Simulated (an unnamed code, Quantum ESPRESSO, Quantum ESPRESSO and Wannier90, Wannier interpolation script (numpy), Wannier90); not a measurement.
# Spin Hall response of Sn

Wanted: a Wannier model of Sn with spin–orbit coupling and its spin Hall conductivity.

Program: Quantum ESPRESSO and Wannier90. Level of theory: PBE, plane waves, spinors with spin–orbit coupling; Wannier interpolation. Results are calculated unless marked as measured.

This is a report of a sequence of runs, with most program output left out.

The database entry behind the starting cell differs from later determinations by our own check (about 0.3 % short, nanocrystals), so it need not match the best structure at ambient conditions.

### Step 1. Starting point

It takes space group Fd-3m (No. 227, cubic). Conventional cell: a = 6.467 Å, b = 6.467 Å, c = 6.467 Å, α = 90.00°, β = 90.00°, γ = 90.00°. Nearest to Sn lie 4 Sn at 2.80 Å.

The cell is taken from the Crystallography Open Database. This is not the structure that the element takes at ambient conditions.

### Step 2. SCF on spinors

A spin Hall current needs spin–orbit coupling here, so the states are spinors from the start. The run fixes the density and the energy scale for the windows of the Wannier step.

Contents of scf.in:

```
&control
  calculation = 'scf', prefix = 'w', outdir = './tmp', pseudo_dir = './pseudo'
/
&system
  ibrav = 0, nat = 2, ntyp = 1
  ecutwfc = 61
  occupations = 'smearing', smearing = 'fd', degauss = 0.003675
  nbnd = 39
  noncolin = .true., lspinorb = .true.
/
&electrons
  conv_thr = 1e-09, mixing_beta = 0.4, mixing_mode = 'TF', electron_maxstep = 100
/
CELL_PARAMETERS angstrom
 0.00000000 3.23334280 3.23334280
 3.23334280 0.00000000 3.23334280
 3.23334280 3.23334280 0.00000000
ATOMIC_SPECIES
 Sn 1.0 Sn.upf
ATOMIC_POSITIONS crystal
 Sn 0.00000000 0.00000000 0.00000000
 Sn 0.25000000 0.25000000 0.25000000
K_POINTS automatic
 4 4 4 0 0 0
```

Launch:

```sh
$ OMP_NUM_THREADS=1 mpirun -n 2 pw.x -nk 2 -in scf.in > scf.out
```

Elapsed: 37 s, on 2 MPI ranks of Intel Xeon at 2.70GHz, shared host; 73 s of CPU time.

This step gave:

```
Fermi energy : 8.212 eV
```

The run, held to time reversal, converged; its Fermi energy lies at 8.21 eV on this program's zero.

### Step 3. States along a path

A path that lies mostly off the mesh serves as the test of the interpolation.

Contents of bands.in:

```
&control
  calculation = 'bands', prefix = 'w', outdir = './tmp', pseudo_dir = './pseudo', verbosity = 'low'
/
&system
  ibrav = 0, nat = 2, ntyp = 1
  ecutwfc = 61
  occupations = 'smearing', smearing = 'fd', degauss = 0.003675
  nbnd = 39
  noncolin = .true., lspinorb = .true.
/
&electrons
  conv_thr = 1e-09, mixing_beta = 0.4, mixing_mode = 'TF', electron_maxstep = 100, diago_full_acc = .true.
/
CELL_PARAMETERS angstrom
 0.00000000 3.23334280 3.23334280
 3.23334280 0.00000000 3.23334280
 3.23334280 3.23334280 0.00000000
ATOMIC_SPECIES
 Sn 1.0 Sn.upf
ATOMIC_POSITIONS crystal
 Sn 0.00000000 0.00000000 0.00000000
 Sn 0.25000000 0.25000000 0.25000000
K_POINTS crystal_b
6
 0.00000000 0.00000000 0.00000000 10
 0.50000000 0.00000000 0.50000000 10
 0.62500000 0.25000000 0.62500000 10
 0.37500000 0.37500000 0.75000000 10
 0.00000000 0.00000000 0.00000000 10
 0.50000000 0.50000000 0.50000000 10
```

Launch:

```sh
$ OMP_NUM_THREADS=1 mpirun -n 2 pw.x -nk 2 -in bands.in > bands.out
```

The job ended after 1.8 min (2 MPI ranks).

### Step 4. Non-self-consistent run

This interface needs every point of a uniform mesh, without symmetry, and many empty states for the outer window.

Contents of nscf.in:

```
&control
  calculation = 'nscf', prefix = 'w', outdir = './tmp', pseudo_dir = './pseudo', verbosity = 'low'
/
&system
  ibrav = 0, nat = 2, ntyp = 1
  ecutwfc = 61
  occupations = 'smearing', smearing = 'fd', degauss = 0.003675
  nbnd = 46
  noncolin = .true., lspinorb = .true.
  nosym = .true., noinv = .true.
/
&electrons
  conv_thr = 1e-09, mixing_beta = 0.4, mixing_mode = 'TF', electron_maxstep = 100, diago_full_acc = .true.
/
CELL_PARAMETERS angstrom
 0.00000000 3.23334280 3.23334280
 3.23334280 0.00000000 3.23334280
 3.23334280 3.23334280 0.00000000
ATOMIC_SPECIES
 Sn 1.0 Sn.upf
ATOMIC_POSITIONS crystal
 Sn 0.00000000 0.00000000 0.00000000
 Sn 0.25000000 0.25000000 0.25000000
K_POINTS crystal
64
 0.0000000000 0.0000000000 0.0000000000 0.01562500
 0.0000000000 0.0000000000 0.2500000000 0.01562500
 0.0000000000 0.0000000000 0.5000000000 0.01562500
 ... (the rest of the uniform mesh)
```

Launch:

```sh
$ OMP_NUM_THREADS=1 mpirun -n 2 pw.x -nk 2 -in nscf.in > nscf.out
```

The job ended after 2.7 min (2 MPI ranks).

### Step 5. Overlaps, projections and spin matrices

Overlaps between neighbouring points give spreads and the position operator; the spin matrices serve the spin current.

Contents of pw2wan.in:

```
&inputpp
  outdir = './tmp', prefix = 'w', seedname = 'w'
  write_mmn = .true., write_amn = .true., write_spn = .true., spn_formatted = .true.
/
```

Launch:

```sh
$ OMP_NUM_THREADS=1 mpirun -n 2 pw2wannier90.x -in pw2wan.in > pw2wannier90.out
```

The job ended after 28 s (2 MPI ranks; 54 s of CPU time).

### Step 6. Wannier90

The subspace is chosen for smoothness across the zone with the frozen states kept; with no localisation steps the functions are the projections of the trial orbitals on that subspace.

Contents of w.win:

```
num_wann = 16
num_bands = 26
exclude_bands = 1-20
dis_win_max = 16.63
dis_froz_max = 10.46
dis_num_iter = 100
dis_conv_tol = 1e-7
dis_mix_ratio = 0.8
num_iter = 0
conv_tol = 1e-6
conv_window = 4
num_print_cycles = 50
guiding_centres = true
spinors = true
spn_formatted = true
write_u_matrices = true
begin projections
f=0.000000,0.000000,0.000000:s;p
f=0.250000,0.250000,0.250000:s;p
end projections
begin unit_cell_cart
ang
 0.00000000 3.23334280 3.23334280
 3.23334280 0.00000000 3.23334280
 3.23334280 3.23334280 0.00000000
end unit_cell_cart
begin atoms_frac
Sn 0.00000000 0.00000000 0.00000000
Sn 0.25000000 0.25000000 0.25000000
end atoms_frac
mp_grid = 4 4 4
begin kpoints
 0.0000000000 0.0000000000 0.0000000000
 0.0000000000 0.0000000000 0.2500000000
 0.0000000000 0.0000000000 0.5000000000
 ... (the rest of the uniform mesh)
end kpoints
```

Launch:

```sh
$ OMP_NUM_THREADS=1 mpirun -n 2 wannier90.x w > wannier90.out
```

Read from the output:

* gauge-invariant spread: 34.03 Å²
* diagonal spread: 0.2159 Å²
* off-diagonal spread: 18.88 Å²
* total spread: 53.13 Å²

### Step 7. Check of the interpolation

Before any sum the model is held against the path.

Contents of w.win:

```
(the same file with)
geninterp = true
```

Launch:

```sh
$ OMP_NUM_THREADS=1 postw90.x w > geninterp.out
```

Wannier model against the run's bands. Electronic bands along the path, in eV, zero at the Fermi level; # counts the bands kept:

| point | #1 | #2 | #3 | #4 | #5 | #6 | #7 | #8 |
| --- | --- | --- | --- | --- | --- | --- | --- | --- |
| Γ | -0.50 | -0.50 | -0.34 | -0.34 | 0.35 | 0.35 | 0.35 | 0.35 |
| halfway | -4.11 | -4.11 | -1.66 | -1.66 | -1.55 | -1.55 | 1.01 | 1.01 |
| X | -7.50 | -7.50 | -2.48 | -2.48 | -2.48 | -2.48 | 0.85 | 0.85 |
| halfway | -7.34 | -7.34 | -2.83 | -2.83 | -2.39 | -2.39 | 0.75 | 0.75 |
| U | -6.96 | -6.96 | -3.21 | -3.21 | -2.11 | -2.11 | 0.72 | 0.72 |
| halfway | -6.85 | -6.85 | -3.22 | -3.22 | -2.55 | -2.55 | 2.86 | 2.86 |
| K | -6.96 | -6.96 | -3.21 | -3.21 | -2.11 | -2.11 | 0.72 | 0.72 |
| halfway | -4.42 | -4.42 | -2.47 | -2.47 | -0.77 | -0.77 | 1.63 | 1.63 |
| Γ | -0.50 | -0.50 | -0.34 | -0.34 | 0.35 | 0.35 | 0.35 | 0.35 |
| halfway | -4.00 | -4.00 | -0.87 | -0.87 | -0.43 | -0.43 | 0.42 | 0.42 |
| L | -6.30 | -6.30 | -1.33 | -1.33 | -0.89 | -0.89 | 0.06 | 0.06 |

The same for DFT:

```csv
point,#1,#2,#3,#4,#5,#6,#7,#8
Γ,-0.50,-0.50,-0.34,-0.34,0.35,0.35,0.35,0.35
X,-7.50,-7.50,-2.48,-2.48,-2.48,-2.48,0.85,0.85
U,-7.01,-7.01,-3.40,-3.40,-2.11,-2.11,1.13,1.13
K,-7.01,-7.01,-3.40,-3.40,-2.11,-2.11,1.13,1.13
Γ,-0.50,-0.50,-0.34,-0.34,0.35,0.35,0.35,0.35
L,-6.30,-6.30,-1.33,-1.33,-0.89,-0.89,0.06,0.06
```

This step gave:

```
miss along the path near the Fermi energy, r.m.s.  : 0.1323 eV
miss along the path near the Fermi energy, largest : 0.4147 eV
```

### Step 8. Berry-phase sums

Now the model is summed over the zone. Several meshes show the convergence; the finer ones use the symmetry of the state to skip equivalent points.

A script takes Wannier90's subspace and gauge as they are, with no iterations of its own, and reads the exact spin matrices. Pairs of states closer than 0.02 eV are damped in the spin and orbital sums (the key broadening serves the optics alone). Meshes are rounded to multiples of the Wannier mesh, and the results are averaged over the point group, which imposes its zeros and equalities. 

Contents of berry.in:

```
seed = w
model = wannier90
reduce_mesh = true
fermi_energy = 8.21232
temperature = 300
threads = 2
electrons = 8
meshes = 28 28 28  56 56 56  84 84 84
outer_window = -2.62 16.63
frozen_window = -2.62 10.46
broadening = 0.1
```

Launch:

```sh
$ python berry.py berry.in
```

Run time: 26 s. Hardware: 2 threads; peak memory 0.11 GiB; 48 s of CPU time.

The model misses the run's bands near the Fermi energy by more than 50 meV r.m.s. or 400 meV, so its sums are not taken as properties.

Read from the output:

- least singular value of the projections: 0.2190
- miss along the path near the Fermi energy, r.m.s.: 0.1323 eV
- miss along the path near the Fermi energy, largest: 0.4147 eV

### Step 9. Spin Hall conductivity by postw90

postw90 gives one component by its own formula, as a check of size and sign.

Contents of w.win:

```
(the same file with)
berry = true
berry_task = shc
shc_method = qiao
berry_kmesh = 28 28 28
shc_alpha = 1
shc_beta = 2
shc_gamma = 3
kubo_adpt_smr = false
kubo_smr_fixed_en_width = 0.1
fermi_energy_min = 7.2123
fermi_energy_max = 9.2123
fermi_energy_step = 0.1
```

Launch:

```sh
$ OMP_NUM_THREADS=1 mpirun -n 2 postw90.x w > shc.out
```

T = 0 K, mesh [28, 28, 28]. The spin Hall conductivity, z:xy by shift of the Fermi energy, zero at the Fermi energy typed for the model:

```csv
shift of the Fermi energy (eV),"spin Hall conductivity, z:xy ((hbar/e) S/cm)"
-1.000,444
-0.900,388
-0.800,307
-0.700,262
-0.600,228
-0.500,194
-0.400,166
-0.300,175
-0.200,204
-0.100,159
0.000,142
0.100,120
0.200,99
0.300,81
0.400,70.6
0.500,89.4
0.600,95.4
0.700,105
0.800,112
0.900,40.8
1.000,83.6
```

The scan is centred on the Fermi energy typed for the model. At zero temperature and on this coarse mesh it is a rough check.

### Step 10. Results

| Property | Result |
| --- | --- |
| Hall conductivities | none obtained |

What this shows: No Hall value is taken from this chain: the model missed its limits, as told above.

[Logs and program files are shortened in this print: banners, set-up blocks, solver, clock and traceback lines can be left out without a mark of their own.]

[Logs are printed without paths, hosts, clocks, repeated set-up lines and the standing remarks that a program may print on its own settings, such as how far it seeks lower states.]

[Hosts, paths, dates, database ids (printed as entryN), source tags and the programs' standing remarks are cut or masked in the printed files.]

[Where a cell is said to come from a database of computed structures, the database is the Materials Project.]

[Lattice constants of own cells that a recipe calls measured were typed without a cited source.]

[This study's Quantum ESPRESSO runs used version 7.5.]
